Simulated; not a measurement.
# The substitutional impurity Cs_K in KTaO3 (Pm-3m) at charge −1, part 2 of 2

How does the lattice of KTaO3 (Pm-3m) respond to Cs_K at charge −1, and which states lie at the filling edge? The model is a cell of 80 host atoms with 1 K taken out and 1 Cs put in.

Plane-wave PAW DFT, LDA; relaxation and single points of a defect supercell at fixed charge in a uniform background.

So far: The starting structure; Relaxing the atoms, LDA.

### Step 3. Single point on the relaxed structure

Level of this step: plane-wave PAW DFT, LDA; single point of a charged defect supercell on the structure relaxed with LDA.

This run also reports how far each state near the gap is spread, and the spin density at the nuclei.

qm1_M1.point/input.yaml reads:

```yaml
crystal:
  checkpoint: "../qm1_M1.relax.run"
  host: checkpoint
total_charge: -1
basis:
  ecutwfc: 420
  xc_grid: 2
hamiltonian:
  xc: lda
kpoints:
  mp_grid: { grid: [1, 1, 1], shift: [0.25, 0.25, 0.25] }
magnetization:
  spin_polarized: true
  initial_magnetization: 1
  spin_locking: { lock_magnetization: hard }
scf:
  occupations: { method: fixed }
  max_iter: 80
output:
  forces: true
  eigenvalues: true
  charged_corrections:
    epsilon: 5.45
    static_epsilon: 231.95
    defect_position: [0.375, 0.875, 0.375]
  eigenstates: { localisation: true }
  populations: true
  efg: {}
  band_densities: [{ bands: [v1, v1] }, { bands: [c1, c1] }]
  write_density: true
  write_potential: true
  volumetric_format: npy
checkpoint:
  write: "../qm1_M1.point.run"
  compress: false
  write_wavefunctions: false
  write_every: 100000
```

On the command line:

```bash
> dft run input.yaml --threads 4 --pin off --max-ram 6594MiB --backend cpu --events-out ev --progress --plain --runs-dir out
```

Numbers of over 12 decimals in the logs are rounded to 6 here.

Log:

```text
[...]
crystal.checkpoint: the structure is that of <dir>, a `relax` run, at its step 8: its result, under lda at a charge of -1 e; 80 atoms read, 0 with a starting moment; no density is read with it (checkpoint.read); crystal.structure_sha256 for this input is
Cs, Ta: output.efg is read without spin–orbit coupling, which moves field gradients at and beside such atoms by some per cent and up to a factor of two; PAW files take it under magnetization.noncollinear and magnetization.spin_orbit
[...]
Crystal: 80 atoms, lattice volume = 987.560 Å³
Basis set: ecut = 420 eV, 19339 PW (Γ), exchange–correlation on 150×150×150 points (8 copies of the dense FFT grid, shifted against one another)
Bands: 401, of which v1, the nominal top of the filled ones, is band 321 counted from 1 (320 counted from 0)
Symmetry: 1 space group operations
[...]
k-points: 1
[...]
Starting moments: Σ|m| = 1 μB on 80 of 80 sites
[...]
SCF iter   1: F=—  HF=-209619.654467 eV  |F-HF|=—  |Δ(HF+E_count)|=         —  Δρ=2.80e-2 (↑2.70e-2 ↓2.80e-2)  dr2=2.59e1  dr2_m=1.93e-2  M=1.000 μB ∫|m|=1.012 μB  β_m=0.30  ethr=3.10e-3  ⟨swp⟩=4.0  Hψ=2794  notcnv=0  defer=150
[...]
SCF iter  10: F=-209611.270646 eV  HF=-209611.270646 eV  |F-HF|=7.51e-9  |Δ(HF+E_count)|=   9.65e-7  Δρ=1.42e-6 (↑1.38e-6 ↓1.42e-6)  dr2=5.78e-8  dr2_m=2.36e-10  M=1.000 μB ∫|m|=1.135 μB  ethr=1.56e-11  ⟨swp⟩=19.0  Hψ=7725  notcnv=0
SCF 1 converged in 10 iterations: F = -209611.270646 eV  dr2 = 5.78e-8
[...]
SCF converged after 10 iterations
Stability checked in part: among states of this total moment the steps that led to this state did not find it unstable. No probe was made; neither looks for a lower state of another moment (fixed_total_moment; see scf.lower_state_search)
Magnetization: 1.0000 μB (321.0000 up, 320.0000 down)
Absolute magnetization: 1.1357 μB (∫|ρ↑−ρ↓|, with the PAW one-centre terms)
[...]
Per-site moments (μB) at R_I (Å): [(0.000839893, 1.152289), (0.000768035, 1.131879), (0.024450, 0.813303), [... 77 left out ...]
Free energy (F): -209611.270646 eV
[...]
Internal energy: -209611.270646 eV  (E = F + TS)
E sigma→0 (E₀):  -209611.270646 eV
Fermi energy:    11.323837 (↑ 11.323837, ↓ 8.917537) eV
[...]
--- Forces (eV/Å), atoms counted from 1 ---
  atom   1  K      0.00011850    -0.00003494    -0.00005767
  atom   2  K     -0.00011300    -0.00004449    -0.00011130
  [... 3 atoms left out ...]
  atom   6  O     -0.00037346     0.00070801    -0.00033941
  atom   7  O      0.00040650    -0.00041956    -0.00210013
  [... 2 atoms left out ...]
  atom  10  O      0.00042056     0.00079475    -0.00035148
  [... 11 atoms left out ...]
  atom  22  Cs    -0.00003847    -0.00036304     0.00049126
  [... 3 atoms left out ...]
  atom  26  O     -0.00018327    -0.00060716    -0.00005420
  [... 1 atom left out ...]
  atom  28  O      0.00061872    -0.00004013    -0.00072104
  atom  29  O      0.00186540    -0.00027361    -0.00014465
  [... 5 atoms left out ...]
  atom  35  O     -0.00001292    -0.00256288    -0.00071652
  [... 2 atoms left out ...]
  atom  38  O     -0.00009799     0.00022554     0.00126028
  [... 1 atom left out ...]
  atom  40  O     -0.00040344    -0.00041693     0.00089385
  [... 40 atoms left out ...]
  max |Σ_I F_I| component: 1.06e-6 eV/Å
--- PAW observables at the nuclei: V_zz in 10²¹ V/m², potentials from the cell's mean, atoms counted from 1 ---
  [... 10 lines on atoms farther from the defect left out ...]
  atom   6  O  V_zz =    +1.756807   η = 0.3275   by run symmetry: allowed
            electrostatic potential = -626.894630 V   contact ρ = 2124.388801 e/Å³   contact ρ_s (e/Å³): all electrons -0.011126, valence -0.014259
  atom   7  O  V_zz =    +1.793875   η = 0.3528   by run symmetry: allowed
[...]
atom  10  O  V_zz =    +1.796870   η = 0.3527   by run symmetry: allowed
[...]
atom  22  Cs V_zz =    +0.171252   η = 0.3033   by run symmetry: allowed
[...]
atom  26  O  V_zz =    +1.757011   η = 0.3285   by run symmetry: allowed
[...]
atom  28  O  V_zz =    +1.757096   η = 0.3279   by run symmetry: allowed
[...]
atom  29  O  V_zz =    +1.757020   η = 0.3279   by run symmetry: allowed
[...]
atom  35  O  V_zz =    +1.794505   η = 0.3531   by run symmetry: allowed
[...]
atom  38  O  V_zz =    +1.756874   η = 0.3283   by run symmetry: allowed
[...]
atom  40  O  V_zz =    +1.798189   η = 0.3534   by run symmetry: allowed
[...]
--- Charged-cell corrections in eV (Makov–Payne, q = -1.000 e, ε = 5.450 of the electrons, 231.950 with the ions) ---
[...]
E_corr1          = +0.383157  (monopole, q²α_M/2εL)
  F Makov-Payne    = n/a  (the rows are of the electrons' constant alone; dft place-levels tells what screens the charge)
[...]
--- Band table (eV) ---
[...]
--- Löwdin populations: 80 sites ---
  site symbol       q [e]    m [muB]
     0      K      8.2120     0.0002
     1      K      8.2063     0.0002
  [... 3 atoms left out ...]
     5      O      6.7482    -0.0017
     6      O      6.7485    -0.0014
  [... 2 atoms left out ...]
     9      O      6.7485    -0.0014
  [... 11 atoms left out ...]
    21     Cs      8.0753     0.0003
  [... 3 atoms left out ...]
    25      O      6.7482    -0.0017
  [... 1 atom left out ...]
    27      O      6.7482    -0.0017
    28      O      6.7482    -0.0017
  [... 5 atoms left out ...]
    34      O      6.7485    -0.0014
  [... 2 atoms left out ...]
    37      O      6.7482    -0.0017
  [... 1 atom left out ...]
    39      O      6.7485    -0.0014
  [... 40 atoms left out ...]
  spilling = 0.005315 (of n_electrons = 641.000000)
--- Band densities, each state counted as filled ---
  window                                       electrons  max residual (eV)  cut levels
  bands: [v1, v1]                    1.000000 + 1.000000             4.3e-5           0
  bands: [c1, c1]                    1.000000 + 1.000000             2.8e-4           2
```

Wall time 84 s (4 threads of Arm Neoverse V2, shared host); peak memory 3.8 GiB.

From eigenstates.tsv, first k-point; energies on the run's zero. The participation number counts the atoms that a state is spread over, of 80; bands count from 0.

```csv
spin,band,energy (eV),occupation,participation,largest share on,share
down,314,8.866,1.00,44.5,O47,0.03
down,315,8.866,1.00,44.5,O20,0.03
down,316,8.876,1.00,49.8,O39,0.02
down,317,8.879,1.00,44.2,O57,0.03
down,318,8.879,1.00,44.3,O60,0.03
down,319,8.918,1.00,49.2,O20,0.02
down,320,11.394,0.00,35.8,Ta24,0.04
down,321,11.399,0.00,36.5,Ta13,0.04
down,322,11.399,0.00,36.5,Ta34,0.04
down,323,11.532,0.00,33.8,Ta13,0.04
down,324,11.564,0.00,33.5,Ta14,0.04
up,315,8.867,1.00,44.5,O20,0.03
up,316,8.877,1.00,49.8,O39,0.02
up,317,8.879,1.00,44.2,O57,0.03
up,318,8.879,1.00,44.3,O60,0.03
up,319,8.919,1.00,49.2,O20,0.02
up,320,11.324,1.00,35.9,Ta24,0.04
up,321,11.377,0.00,36.5,Ta13,0.04
up,322,11.377,0.00,36.5,Ta43,0.04
up,323,11.493,0.00,33.8,Ta34,0.04
up,324,11.525,0.00,33.5,Ta14,0.04
up,325,11.525,0.00,33.5,Ta24,0.04
```

Under LDA at one point at (¼, ¼, ¼), the highest filled state is spin up, spread over 36 of 80 atoms, and the lowest empty one, 0.05 eV above it, is spin up, spread over 36 of 80 atoms.

Löwdin populations of the atoms near the centre, and their excess over far atoms of the same element, which can also hold differences between inequivalent host sites (the log counts sites from 0):

```csv
atom,distance from the centre (Å),electrons,excess
Cs22,0.01,8.075,-
O29,2.83,6.748,0.014
O26,2.84,6.748,0.014
O35,2.84,6.748,0.014
O7,2.84,6.748,0.014
O28,2.84,6.748,0.014
O38,2.85,6.748,0.014
O40,2.85,6.749,0.014
```

The atoms' spheres hold 0.37 of the 1 μB, none over 0.03 μB.

Contact couplings A = (2/3) μ0 ge μB gN μN ρs / (2S h), for each element's most abundant magnetic isotope:

```csv
atom,isotope,distance from the centre (Å),contact spin density (e/Å³),A (MHz)
Ta13,181Ta,3.43,-0.249,-20.0
Ta64,181Ta,3.45,-0.249,-20.0
Ta4,181Ta,3.44,-0.249,-20.0
Ta34,181Ta,3.44,-0.249,-20.0
Ta43,181Ta,3.44,-0.249,-20.0
Ta73,181Ta,3.44,-0.249,-20.0
Ta54,181Ta,6.55,-0.246,-19.8
Ta23,181Ta,6.55,-0.246,-19.8
Ta33,181Ta,6.55,-0.246,-19.7
Ta63,181Ta,6.55,-0.246,-19.7
```

Spin density in the ac plane at fractional y = 0.875, through the centre, with atoms of Cs and O and K within 0.45 Å of it.

Values in units of 1e-3 e/Å³, 13 rows by 16 columns, each cell a mean:
```
 1.2  0.0  0.6  0.1  0.1  0.0  0.3  1.0  1.1  0.1  0.6  0.1  0.1  0.0  0.3  1.0
 0.1 -1.1 -1.4  0.0  0.2  0.1  0.1  0.2  0.1 -1.1 -1.4  0.0  0.2  0.1  0.1  0.2
 0.1  0.5  0.2  0.7  1.2  0.5  0.0  0.1  0.1  0.5  0.2  0.7  1.2  0.5  0.0  0.1
 0.0  0.2  1.8  1.4  1.0  0.3  0.0  0.1  0.0  0.2  1.8  1.4  1.1  0.5  0.0  0.1
 0.8 -0.8 -0.4  1.7  1.1 -1.2 -1.4  0.6  0.8 -0.8 -0.4  1.7  1.0 -1.0 -0.9  0.7
 1.8  1.8 -0.4  0.0  0.5  0.1 -0.9  0.4  1.6  1.8 -0.5  0.0  0.4  0.1 -0.9  0.4
 1.1  1.3  1.0  0.2  0.1  0.0  0.5  1.7  1.4  1.1  0.9  0.1  0.1  0.0  0.3  1.4
 0.5 -1.3 -0.3  0.1  0.0  0.0  0.1  0.6  0.8 -1.2 -0.5  0.0  0.0  0.0  0.2  0.5
 0.0 -0.2 -1.5  0.4  0.7  0.2  0.0  0.0  0.1 -0.1 -1.4  0.1  0.5  0.3  0.0  0.0
 0.1  0.5  1.2  1.0  2.0  0.8  0.0  0.1  0.1  0.6  1.4  0.8  1.6  0.6  0.0  0.1
 0.2 -0.5  1.1  2.1  0.7 -0.5 -0.3  0.4  0.2 -0.5  1.0  2.2  0.7 -0.5 -0.2  0.4
 1.8  0.4 -1.2  0.5  0.9 -0.5 -1.9  0.6  1.8  0.3 -1.2  0.5  0.9 -0.3 -1.6  0.5
 1.1  2.1  0.5  0.0  0.1  0.0  0.0  0.9  1.1  2.1  0.5  0.0  0.1  0.0  0.2  1.1
```
Columns run along a (11.2 Å), rows up along c (11.2 Å). Atoms in or near the plane, at fractional coordinates: Cs at (0.38, 0.37), O at (0.13, 0.12), O at (0.38, 0.12), O at (0.12, 0.37), K at (0.38, 0.87), O at (0.12, 0.63), O at (0.38, 0.63), O at (0.13, 0.88), K at (0.88, 0.37), O at (0.63, 0.12), O at (0.88, 0.12), O at (0.63, 0.37), K at (0.88, 0.87), O at (0.63, 0.62) and more.

Electrostatic potential energy in the ac plane at fractional y = 0.875, through the centre, with atoms of Cs and O and K within 0.45 Å of it. With pseudopotentials it is smooth inside the atoms' cores, unlike the true potential.

Ten even steps from '_' (-39 eV) to '@' (14 eV), each cell a mean:
```
@@@@%%%%@@@@@@@@@@%%##%%@@@@@@@@@@%%%%@@@@@@@@@@%%####%%@@@@@@
@@@@++--**@@@@@@%%++::::==##@@@@@@##==++%%@@@@@@##==::--**%%@@
@@@@==____==@@@@@@**..____--%%@@@@##::__::##@@@@%%--____..**@@
@@@@%%==..::%%@@@@%%++..__::**@@@@@@**::..==@@@@@@##::____--%%
@@@@@@@@##**%%@@@@@@%%**====**@@@@@@@@%%**##@@@@@@@@##++==++%%
@@@@@@@@@@%%%%@@@@@@@@@@@@%%@@@@@@@@@@@@%%%%%%@@@@@@@@@@%%%%@@
@@@@@@@@@@%%%%%%@@@@@@@@@@@@@@@@@@@@@@@@%%%%%%%%@@@@@@@@@@@@@@
@@%%==--++%%%%%%%%%%==--**@@@@@@@@##====##%%%%%%%%**==++%%@@@@
@@%%==____++%%@@@@%%--__..++@@@@@@##::__::##@@@@@@++____--%%@@
%%%%##--..--%%@@@@@@%%--..--%%%%%%%%**::..++@@@@@@@@==..::**%%
%%%%%%%%##%%@@@@@@@@@@@@%%%%@@%%%%%%%%%%##%%@@@@@@@@@@%%##%%@@
%%%%%%%%@@@@@@@@@@@@@@@@@@@@@@@@%%%%%%@@@@@@@@@@@@@@@@@@@@@@@@
@@@@%%%%@@@@@@@@%%**++**##@@@@@@@@@@%%@@@@@@@@@@%%####%%@@@@@@
@@%%++==**@@@@@@##++++++++**%%@@@@%%====##@@@@@@##==::--**@@@@
@@@@--____++@@@@%%++++**++++**@@@@%%::__..##@@@@%%--____..**@@
@@@@%%--..--%%@@@@##++++++++++##@@@@##::..==@@@@@@##::____--%%
@@@@@@@@####@@@@@@@@##++++++++##@@@@@@%%**##@@@@@@@@##++==++%%
@@@@@@@@@@%%%%@@@@@@@@%%######%%@@@@@@@@%%%%%%@@@@@@@@@@%%%%@@
@@@@@@@@@@%%%%%%@@@@@@@@@@@@@@@@@@@@@@@@%%%%%%%%@@@@@@@@@@@@@@
@@@@++==**%%%%%%%%%%++++%%@@@@@@@@%%++++##%%%%%%%%**==++%%@@@@
@@@@==____==%%@@@@%%::__..**@@@@@@##::__::##@@@@@@**..__--%%@@
%%%%##--..::##@@@@@@##::__--%%%%%%%%**..__==@@@@@@@@++....++%%
%%%%%%%%####@@@@@@@@@@%%****%%%%%%%%%%##**##@@@@@@@@@@%%##%%@@
%%%%%%%%@@@@@@@@@@@@@@@@@@@@@@@@%%%%%%@@@@@@@@@@@@@@@@@@@@@@@@
```
Columns run along a (11.2 Å; values clipped at the 3rd and 97th percentile), rows up along c (11.2 Å). Atoms in or near the plane, at fractional coordinates: Cs at (0.38, 0.37), O at (0.13, 0.12), O at (0.38, 0.12), O at (0.12, 0.37), K at (0.38, 0.87), O at (0.12, 0.63), O at (0.38, 0.63), O at (0.13, 0.88), K at (0.88, 0.37), O at (0.63, 0.12), O at (0.88, 0.12), O at (0.63, 0.37), K at (0.88, 0.87), O at (0.63, 0.62) and more.

Valence density in the ac plane at fractional y = 0.875, through the centre, with atoms of Cs and O and K within 0.45 Å of it. It is the smooth field of the valence electrons, not physical close to the nuclei.

Values in e/Å³, 13 rows by 16 columns, each cell a mean:
```
0.4 1.4 0.7 0.1 0.4 1.5 0.8 0.1 0.3 1.2 0.6 0.1 0.4 1.5 0.8 0.1
0.3 3.2 4.8 0.6 0.4 2.9 3.6 0.9 0.3 3.2 4.8 0.6 0.4 2.9 3.6 0.9
0.1 0.4 1.4 0.6 0.1 0.5 1.6 0.8 0.1 0.4 1.5 0.6 0.1 0.5 1.6 0.8
0.3 0.7 0.4 0.3 0.3 0.7 0.3 0.1 0.2 0.6 0.4 0.3 0.3 0.6 0.3 0.1
0.4 3.9 3.9 0.5 0.4 3.5 4.2 0.5 0.4 3.4 4.0 0.5 0.5 3.6 3.8 0.5
0.3 0.9 2.2 0.6 0.1 0.7 2.2 0.8 0.3 0.9 2.5 0.7 0.1 0.8 2.5 0.8
0.3 0.4 0.2 0.2 0.4 0.5 0.3 0.2 0.2 0.4 0.2 0.1 0.2 0.4 0.2 0.2
0.5 3.2 2.3 0.3 0.7 0.9 0.8 0.5 0.3 2.7 2.8 0.3 0.5 2.8 2.3 0.3
0.2 1.8 3.8 0.7 0.3 0.8 0.7 0.9 0.2 1.3 4.0 1.0 0.2 1.6 3.2 1.1
0.1 0.2 0.4 0.3 0.2 0.2 0.5 0.5 0.2 0.2 0.4 0.4 0.2 0.2 0.4 0.3
0.4 2.1 1.5 0.3 0.5 1.9 1.2 0.2 0.3 1.7 1.4 0.3 0.5 2.1 1.4 0.2
0.3 2.6 4.8 0.8 0.3 2.7 4.9 0.9 0.3 2.4 5.1 1.0 0.3 2.4 4.8 0.9
0.2 0.3 0.6 0.4 0.1 0.2 0.7 0.5 0.2 0.3 0.7 0.4 0.1 0.2 0.6 0.4
```
Columns run along a (11.2 Å), rows up along c (11.2 Å). Atoms in or near the plane, at fractional coordinates: Cs at (0.38, 0.37), O at (0.13, 0.12), O at (0.38, 0.12), O at (0.12, 0.37), K at (0.38, 0.87), O at (0.12, 0.63), O at (0.38, 0.63), O at (0.13, 0.88), K at (0.88, 0.37), O at (0.63, 0.12), O at (0.88, 0.12), O at (0.63, 0.37), K at (0.88, 0.87), O at (0.63, 0.62) and more.

From the caveats of place-levels on the LDA run of this state at one point at (¼, ¼, ¼), each cut to its opening words:

- charge −1 (1 μB): how wide its charge is, is not read beside other atoms or cores, and a band state would take no correction
- charge −1 (1 μB): a band-filling correction moves a carrier to the host's band edge, which changes its energy by -0.235 eV

### Step 4. Outcome

- charge: −1
- total moment: 1.00 μB, locked in the input
- energy gained in the first finished relaxation of this state as set up: 3.84 eV, from the randomly displaced start
- largest displacement from the ideal sites: 0.05 Å
- neighbours of Cs22: O 2.84, O 2.84, O 2.84, O 2.84, O 2.84, O 2.84, O 2.85, O 2.85, O 2.85, O 2.85, O 2.85, O 2.85 Å
- move of Cs22 off its site: 0.00 Å
- highest filled state at the first k-point: spin up, spread over 36 of 80 atoms
- lowest empty state at the first k-point: 0.05 eV above it, spin up, spread over 36 of 80 atoms

What this shows: At charge −1 the cell relaxes by 3.84 eV from its start (a figure that depends in part on that start) in its first finished relaxation; after the last one (LDA) atoms stand up to 0.05 Å from the ideal sites; at the first k-point the highest filled state is spread over 36 of 80 atoms and the lowest empty one lies 0.05 eV above it. place-levels (LDA) holds charge −1 at 1 μB, and puts (0/−1) at 2.17 eV (with band filling) above the valence top, with a gap of 2.08 eV. The energy fell by 3.841 eV from the randomly displaced start; against the sites as typed, O40 ends farthest off, by 0.05 Å, once the mean shift is taken out. Under LDA at one point at (¼, ¼, ¼), the place-levels run that reads this state adds a band-filling term of -0.24 eV, which it does where it finds carriers beyond a band edge of the host. Under LDA the spin or a carrier reads as spread out; as far as it is, those hyperfine couplings shrink as the cell grows and aren't those of a centre alone. What this leaves open: one k-point off the zone centre stands for the whole zone; the static dielectric constant is over ten times the electronic one, which points to a soft mode and may be far too large; LDA makes the gap too small and tends to spread out bound carriers; spin–orbit coupling, which can matter with heavy atoms, is left out.

[Logs are printed without paths, hosts, clocks, repeated set-up lines and the standing remarks that a program may print on its own settings, such as how far it seeks lower states.]

[Hosts, paths, dates, database ids (printed as entryN), source tags and the programs' standing remarks are cut or masked in the printed files.]

[A defect's name tells the site on which it was built; relaxed atoms can leave that site.]

[For some hosts the program warned that the k-mesh of the response run may be too coarse for force constants and the static dielectric constant; such warnings are not shown here.]
